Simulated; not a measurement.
**V_O in Al2O3 (R-3c) with several kinds of pseudopotentials**

Question: how much does the pseudopotential files change the (+1/0) level of V_O in Al2O3 (R-3c), and what does each choice cost? Model: a cell of 80 host atoms with 1 O taken out.

Method: plane-wave DFT; relaxations with PBEsol, then single points with PBEsol, on supercells at fixed charge in a uniform background.

### Step 1. The structure

The cell holds 79 atoms: 32 Al and 47 O. Its edges and angles: a = 10.278 Å, b = 10.278 Å, c = 10.278 Å, α = 55.3°, β = 55.3°, γ = 55.3°. It derives from Al2O3 (space group R-3c). Nearest the centre at fractional (0.625, 0.278, 0.472): Al2 at 1.86 Å, Al41 at 1.86 Å, Al53 at 1.97 Å, Al52 at 1.97 Å, O16 at 2.53 Å, O79 at 2.53 Å, O18 at 2.62 Å, O57 at 2.62 Å. The cell carries charge +1.

As a file:

```xyz
79
Lattice="4.7733 2.7559 8.6752 -4.7733 2.7559 8.6752 0.0000 -5.5117 8.6752" Properties=species:S:1:pos:R:3 pbc="T T T"
Al    0.0000    0.0000    8.4317
Al    0.0000    0.0000   11.0876
Al    0.0000    0.0000    1.9253
Al    0.0000    0.0000    4.5811
O     0.9268   -1.3779    5.4220
O     1.6567    0.1137    7.5908
O    -1.6567   -0.1137    5.4220
O     0.7299    1.4916    5.4220
O    -0.7299   -1.4916    7.5908
O    -0.9268    1.3779    7.5908
Al    0.0000   -2.7559   12.7694
Al    0.0000   -2.7559   15.4252
Al    0.0000   -2.7559    6.2629
Al    0.0000   -2.7559    8.9188
O     0.9268   -4.1338    9.7597
O     1.6567   -2.6422   11.9285
O    -1.6567   -2.8696    9.7597
O     0.7299   -1.2642    9.7597
O    -0.7299   -4.2475   11.9285
O    -0.9268   -1.3779   11.9285
Al   -2.3867    1.3779   12.7694
Al   -2.3867    1.3779   15.4252
Al   -2.3867    1.3779    6.2629
Al   -2.3867    1.3779    8.9188
O    -1.4598    0.0000    9.7597
O    -0.7299    1.4916   11.9285
O    -4.0434    1.2642    9.7597
O    -1.6567    2.8696    9.7597
O    -3.1166   -0.1137   11.9285
O    -3.3135    2.7559   11.9285
Al   -2.3867   -1.3779   17.1070
Al   -2.3867   -1.3779   19.7628
Al   -2.3867   -1.3779   10.6005
Al   -2.3867   -1.3779   13.2564
O    -1.4598   -2.7559   14.0973
O    -0.7299   -1.2642   16.2661
O    -4.0434   -1.4916   14.0973
O    -1.6567    0.1137   14.0973
O    -3.1166   -2.8696   16.2661
O    -3.3135    0.0000   16.2661
Al    2.3867    1.3779   12.7694
Al    2.3867    1.3779   15.4252
Al    2.3867    1.3779    6.2629
Al    2.3867    1.3779    8.9188
O     3.3135    0.0000    9.7597
O     4.0434    1.4916   11.9285
O     0.7299    1.2642    9.7597
O     3.1166    2.8696    9.7597
O     1.4598    2.7559   11.9285
Al    2.3867   -1.3779   17.1070
Al    2.3867   -1.3779   19.7628
Al    2.3867   -1.3779   10.6005
Al    2.3867   -1.3779   13.2564
O     3.3135   -2.7559   14.0973
O     4.0434   -1.2642   16.2661
O     0.7299   -1.4916   14.0973
O     3.1166    0.1137   14.0973
O     1.6567   -2.8696   16.2661
O     1.4598    0.0000   16.2661
Al    0.0000    2.7559   17.1070
Al    0.0000    2.7559   19.7628
Al    0.0000    2.7559   10.6005
Al    0.0000    2.7559   13.2564
O     0.9268    1.3779   14.0973
O     1.6567    2.8696   16.2661
O    -1.6567    2.6422   14.0973
O     0.7299    4.2475   14.0973
O    -0.7299    1.2642   16.2661
O    -0.9268    4.1338   16.2661
Al    0.0000    0.0000   21.4446
Al    0.0000    0.0000   24.1004
Al    0.0000    0.0000   14.9382
Al    0.0000    0.0000   17.5940
O     0.9268   -1.3779   18.4349
O     1.6567    0.1137   20.6037
O    -1.6567   -0.1137   18.4349
O     0.7299    1.4916   18.4349
O    -0.7299   -1.4916   20.6037
O    -0.9268    1.3779   20.6037
```

Screening for the image-charge correction: ε∞ = (3.29, 3.29, 3.26), ε0 = (9.66, 9.66, 11.75), from a response run on this crystal (DFPT, PBEsol) at that run's own cell.

The cell's shortest repeat is 9.5 Å.

### Step 2. Relaxing both charge states, PBEsol

The study needs fixed structures, so each charge is relaxed once, at one point at (¼, ¼, ¼), from small random displacements that break the symmetry of the site.

qp1_M1.relax/input.yaml reads:

```yaml
crystal:
  lattice:
    - [2.38665266, 1.37793456, 4.33762254]
    - [-2.38665266, 1.37793456, 4.33762254]
    - [0.0, -2.75586912, 4.33762254]
  atoms:
    - { symbol: Al, position: [0.647953, 0.647953, 0.647953] }
    - { symbol: Al, position: [0.852047, 0.852047, 0.852047] }
    - { symbol: Al, position: [0.147953, 0.147953, 0.147953] }
    - { symbol: Al, position: [0.352047, 0.352047, 0.352047] }
    - { symbol: O, position: [0.444168, 0.055832, 0.75] }
    - { symbol: O, position: [0.944168, 0.25, 0.555832] }
    - { symbol: O, position: [0.055832, 0.75, 0.444168] }
    - { symbol: O, position: [0.75, 0.444168, 0.055832] }
    - { symbol: O, position: [0.25, 0.555832, 0.944168] }
    - { symbol: O, position: [0.555832, 0.944168, 0.25] }
  supercell: [2, 2, 2]
  defects: [{ vacancy: 48 }]
total_charge: 1
basis:
  ecutwfc: 420
  xc_grid: 2
hamiltonian:
  xc: pbesol
  pseudopotentials: { kind: paw, paw: { folder: soft_1 }, xc_functional: pbe }
kpoints:
  mp_grid: { grid: [1, 1, 1], shift: [0.25, 0.25, 0.25] }
magnetization:
  spin_polarized: true
  initial_magnetization: 1
  spin_locking: { lock_magnetization: hard }
scf:
  occupations: { method: fixed }
  max_iter: 60
output:
  forces: true
  charged_corrections:
    epsilon: [3.29, 3.29, 3.26]
    static_epsilon: [9.66, 9.66, 11.75]
    defect_position: [0.625, 0.277916, 0.472084]
relax:
  f_tol: 0.015
  max_steps: 60
  random_displacement: { amplitude: 0.04, seed: 4647 }
checkpoint:
  write: "../qp1_M1.relax.run"
  compress: false
  write_wavefunctions: true
  write_every: 100000
```

On the command line:

```bash
$ dft run input.yaml --threads 8 --pin off --max-ram 18841MiB --backend cpu --events-out ev --progress --plain --runs-dir out
```

Numbers of over 12 decimals in the logs are rounded to 6 here.

Log:

```text
[... repeated set-up lines and file paths are left out, and long positions are rounded to six places ...]
Engine: dft, aarch64-unknown-linux-gnu
Pseudopotentials: kind: paw
Pseudopotential: Al, paw, valence charge 3, recommended cutoff 420 eV (normal), soft_1/Al.paw
Pseudopotential: O, paw, valence charge 6, recommended cutoff 420 eV (normal), soft_1/O.paw
Functional definition: PBEsol
  exchange = pbesol_x
  correlation = pbesol_c
Crystal: 79 atoms, lattice volume = 684.717 Å³
Basis set: ecut = 420 eV, 13355 PW (Γ), exchange–correlation on 144×144×144 points (8 copies of the dense FFT grid, shifted against one another)
Bands: 268, of which v1, the nominal top of the filled ones, is band 189 counted from 1 (188 counted from 0)
Symmetry: 1 space group operations
k-points: 1
Non-local potential: Al, projectors of the file, l = 0: 2, l = 1: 2, l = 2: 1
Non-local potential: O, projectors of the file, l = 0: 2, l = 1: 2, l = 2: 1
PAW form: soft (Blöchl's): semilocal exchange-correlation on the pseudo side does not see the compensation charge
PAW frozen core: Al, regenerated for the run's functional, and the local potential with it (the file was generated under x = pbe(κ = 0.804, μ = 0.219515), c = pbe(β = 0.066725))
PAW frozen core: O, regenerated for the run's functional, and the local potential with it (the file was generated under x = pbe(κ = 0.804, μ = 0.219515), c = pbe(β = 0.066725))
PAW one-centre angular grid: Al, 110 points (default); XC on 64 Gauss nodes
PAW one-centre angular grid: O, 110 points (default); XC on 64 Gauss nodes
Initial density: superposition of atomic densities (chi_scale 0.1, normalization cell, long waves kept (reshape's long-wave potential 0.18 eV rms))
Starting moments: Σ|m| = 1 μB on 79 of 79 sites
Initial wavefunctions: pseudopotential atomic-orbital guess
Functional: x = pbesol(κ = 0.804, μ = 0.123457), c = pbesol(β = 0.046)
SCF iter   1: F=—  HF=-43302.383695 eV  |F-HF|=—  |Δ(HF+E_count)|=         —  Δρ=6.18e-2 (↑6.07e-2 ↓6.18e-2)  dr2=9.84e1  dr2_m=8.73e-2  M=1.000 μB ∫|m|=1.015 μB  β_m=0.30  ethr=3.10e-3  ⟨swp⟩=5.0  Hψ=1608  notcnv=0  defer=152
preconditioner: auto → Resta (q_TF=auto, 2.470 Å⁻¹)  ε∞=3.3  [insulator: Δε(μ)=3.528 eV  Ē_g=18.191 eV  n_scr=174 (ndim 8)  ℏωp=27.6 eV  f_vac=0.000  ε∞_Penn≈3.3]
spin=Collinear: Resta preconditioning applied to the charge; magnetization (m = ρ↑ − ρ↓) channel mixes plain (no charge-response kernel on spin).
SCF iter   2: F=—  HF=-43280.936073 eV  |F-HF|=—  |Δ(HF+E_count)|=    2.14e1  Δρ=2.94e-2 (↑2.87e-2 ↓2.94e-2)  dr2=2.37e1  dr2_m=4.46e-2  M=1.000 μB ∫|m|=1.014 μB  β_m=0.43  ethr=3.10e-3  ⟨swp⟩=2.0  Hψ=916  notcnv=0  defer=151
SCF iter   3: F=—  HF=-43274.685466 eV  |F-HF|=—  |Δ(HF+E_count)|=    6.25e0  Δρ=1.27e-2 (↑1.26e-2 ↓1.27e-2)  dr2=2.18e0  dr2_m=7.78e-3  M=1.000 μB ∫|m|=1.038 μB  β_m=0.70  ethr=3.10e-3  ⟨swp⟩=2.0  Hψ=802  notcnv=0  defer=151
SCF iter   4: F=—  HF=-43274.277910 eV  |F-HF|=—  |Δ(HF+E_count)|=   4.08e-1  Δρ=9.61e-4 (↑9.61e-4 ↓9.11e-4)  dr2=1.67e-2  dr2_m=6.13e-5  M=1.000 μB ∫|m|=1.039 μB  β_m=0.76  ethr=5.78e-4  ⟨swp⟩=2.0  Hψ=557  notcnv=0  defer=155
SCF iter   5: F=—  HF=-43274.282557 eV  |F-HF|=—  |Δ(HF+E_count)|=   4.65e-3  Δρ=4.42e-4 (↑4.36e-4 ↓4.42e-4)  dr2=3.66e-3  dr2_m=8.21e-6  M=1.000 μB ∫|m|=1.035 μB  β_m=0.75  ethr=4.44e-6  ⟨swp⟩=2.5  Hψ=940  notcnv=0  defer=155
SCF iter   6: F=—  HF=-43274.283411 eV  |F-HF|=—  |Δ(HF+E_count)|=   8.55e-4  Δρ=1.96e-4 (↑1.96e-4 ↓1.90e-4)  dr2=7.68e-4  dr2_m=1.99e-6  M=1.000 μB ∫|m|=1.033 μB  β_m=0.76  ethr=9.72e-7  ⟨swp⟩=2.0  Hψ=795  notcnv=0  defer=155
SCF iter   7: F=—  HF=-43274.283545 eV  |F-HF|=—  |Δ(HF+E_count)|=   1.34e-4  Δρ=4.88e-5 (↑4.88e-5 ↓4.84e-5)  dr2=5.78e-5  dr2_m=1.71e-7  M=1.000 μB ∫|m|=1.032 μB  β_m=0.86  ethr=2.04e-7  ⟨swp⟩=2.5  Hψ=667  notcnv=0  defer=155
[...]
relax step   5: F+E_penalty+E_count = -43276.09443147 eV  Δ(F+E_penalty+E_count) = -5.028e-8 eV  max|allowed force component| = 8.316e-3 eV/Å  Δτ_max = 0.0000 Å  (2 SCF iters, accepted)
NSCF: frozen V_eff on 1 k-points
[...]
SCF converged after 2 iterations
Magnetization: 1.0000 μB (189.0000 up, 188.0000 down)
Absolute magnetization: 1.0323 μB (∫|ρ↑−ρ↓|, with the PAW one-centre terms)
Spin contamination: 0.0020 ħ² per cell (⟨S²⟩ above its minimum at these occupations)
Per-site moments (μB) at R_I (Å): [(0.000187878, 0.761835), (0.019243, 0.760161), (0.000189623, 0.765800), [... 76 left out ...]
Free energy (F): -43276.094431 eV
Harris-Foulkes:  -43276.094431 eV  (|F-HF|=5.53e-9)
Internal energy: -43276.094431 eV  (E = F + TS)
E sigma→0 (E₀):  -43276.094431 eV
Fermi energy:    9.806907 (↑ 9.806907, ↓ 7.324257) eV
--- Per-component energies (eV) ---
  E_band       = 404.723745
  E_kinetic    = 8901.555686
  E_local      = -15799.961580  (includes V_loc(G=0)·N_el)
  E_nonlocal   = 2771.368264
  E_hartree    = 6009.211143
  E_xc         = -4596.836227
  E_vxc        = -5307.467184  (∫ρ·V_xc dr)
  E_paw        = -22019.215585  (= ΣΔE_a)
  E_vpaw       = -2179.226094  (= ΣTr[D̂ρ^β])
  E_aug_tail   = 0.037212  (compensation charges beyond the density's cutoff)
  E_ewald      = -18544.524326
  E_core_change = 2.270982  (= ΣΔE_core)
  E_smearing   = -0.000000  (= −TS)
  E_closure    = 0.000000  (closes the sum)
  E_deformation_potential = 18.414363  (in the stress; not in F)
  Σ components = -43276.094431   (vs F -43276.094431, Δ=0.00e0)
--- Forces (eV/Å), atoms counted from 1 ---
  atom   1  Al    -0.00199726     0.00039056    -0.00087648
  atom   2  Al     0.00254555     0.00031211     0.00831588
  [... 13 atoms left out ...]
  atom  16  O     -0.00211264     0.00665491    -0.00423650
  [... 1 atom left out ...]
  atom  18  O      0.00332151     0.00048667     0.00251918
  [... 22 atoms left out ...]
  atom  41  Al    -0.00161384    -0.00085581    -0.00519565
  [... 5 atoms left out ...]
  atom  47  O      0.00357618     0.00216293     0.00066352
  [... 4 atoms left out ...]
  atom  52  Al     0.00213403    -0.00095835    -0.00635167
  atom  53  Al    -0.00102076    -0.00335922     0.00744251
  [... 3 atoms left out ...]
  atom  57  O     -0.00240167    -0.00329722    -0.00314033
  [... 6 atoms left out ...]
  atom  64  O     -0.00349354    -0.00167035    -0.00059809
  [... 14 atoms left out ...]
  atom  79  O     -0.00449102     0.00633750     0.00131727
  max |Σ_I F_I| component: 5.73e-6 eV/Å
--- Charged-cell corrections in eV (Makov–Payne, q = +1.000 e, ε = [9.660, 9.660, 11.750]) ---
  F (periodic)     = -43276.094431  (uncorrected; the corrections below are reported, never added to it)
  E_corr1          = +0.228800  (monopole, q²α_M/2ε̄L, of the cell on which ε is isotropic)
  F Makov-Payne    = -43275.865632  (F + E_corr1; no measured alignment; for a localised charge, not one spread in a band: unchecked)
  no potential alignment in this run, which stands beside a crystal: run the host's input off dft write-host-input, and read the two finished runs by dft place-levels (neither reads a slab, a wire or a sheet, whose cell leaves a vacuum)
--- Band table (eV) ---
  k-point 0 ↑: bands = ["-11.6308", "-11.1218", "-10.7239", "-10.6745", [... 260 left out ...] "20.2243", "20.3181", "20.4269", "20.4608"]
  k-point 0 ↓: bands = ["-11.6230", "-11.1136", "-10.7148", "-10.6613", [... 260 left out ...] "20.2490", "20.3505", "20.4445", "20.4799"]
--- Relaxed structure (5 steps of the walk, 5 accepted, 0 SCFs on fresh bases) ---
  F+E_penalty+E_count = -43276.09443147 eV   max|allowed force component| = 8.316e-3 eV/Å
  atoms:
    - { symbol: Al, position: [0.322599, 0.323414, 0.322653] }
    - { symbol: Al, position: [0.414231, 0.434199, 0.422406] }
    [... 13 atoms left out ...]
    - { symbol: O, position: [0.475559, 0.128473, 0.770295] }
    [... 1 atom left out ...]
    - { symbol: O, position: [0.377038, 0.223196, 0.527400] }
    [... 22 atoms left out ...]
    - { symbol: Al, position: [0.834955, 0.328113, 0.316354] }
    [... 5 atoms left out ...]
    - { symbol: O, position: [0.527543, 0.375657, 0.224490] }
    [... 4 atoms left out ...]
    - { symbol: Al, position: [0.569916, 0.064418, 0.580026] }
    - { symbol: Al, position: [0.679308, 0.170503, 0.686124] }
    [... 3 atoms left out ...]
    - { symbol: O, position: [0.872184, 0.223133, 0.527344] }
    [... 6 atoms left out ...]
    - { symbol: O, position: [0.721652, 0.526042, 0.374891] }
    [... 14 atoms left out ...]
    - { symbol: O, position: [0.773663, 0.980245, 0.622077] }
```

The job ended after 34 s (8 threads of Arm Neoverse V2, shared host; peak memory 2.3 GiB; 4.2 min of CPU time).

Relaxation path:

```csv
step,energy less that of the first step (eV),largest force component (eV/Å)
1,0.0000,2.5562
2,-1.2894,1.1034
3,-1.8087,0.0842
4,-1.8109,0.0083
5,-1.8109,0.0083
```

The atoms that moved most (Å, from the sites as typed, ahead of the random displacement, the mean shift of all atoms taken out):

```csv
atom,dx,dy,dz,length
Al2,-0.091,0.010,-0.064,0.112
Al41,0.037,0.084,0.064,0.112
Al53,0.046,-0.062,0.067,0.102
Al52,0.030,-0.071,-0.067,0.102
O16,0.004,0.061,-0.007,0.062
O79,-0.055,0.027,0.007,0.062
O45,-0.034,-0.002,0.035,0.049
O56,0.019,0.028,-0.035,0.049
```

Neighbours of the ideal centre at the end:

```csv
atom,distance (Å)
Al41,1.971
Al2,1.975
Al52,2.073
Al53,2.075
O79,2.464
O16,2.467
O57,2.597
O18,2.599
```

```csv
charge,moment set (μB),steps,largest displacement (Å),time
0,0,6,0.10,21 s
+1,1,5,0.11,34 s
```

The relaxation ends 23 meV an atom lower than the displaced start, with a largest force component of 0.0083 eV/Å.

(Part 1 of 2 ends here.)

[Logs are printed without paths, hosts, clocks, repeated set-up lines and the standing remarks that a program may print on its own settings, such as how far it seeks lower states.]

[Hosts, paths, dates, database ids (printed as entryN), source tags and the programs' standing remarks are cut or masked in the printed files.]

[Where a table of states has a column of steps, it counts the stored structures, which are thinned; the runs took as many ionic steps or more.]

[For some hosts the program warned that the k-mesh of the response run may be too coarse for force constants and the static dielectric constant; such warnings are not shown here.]
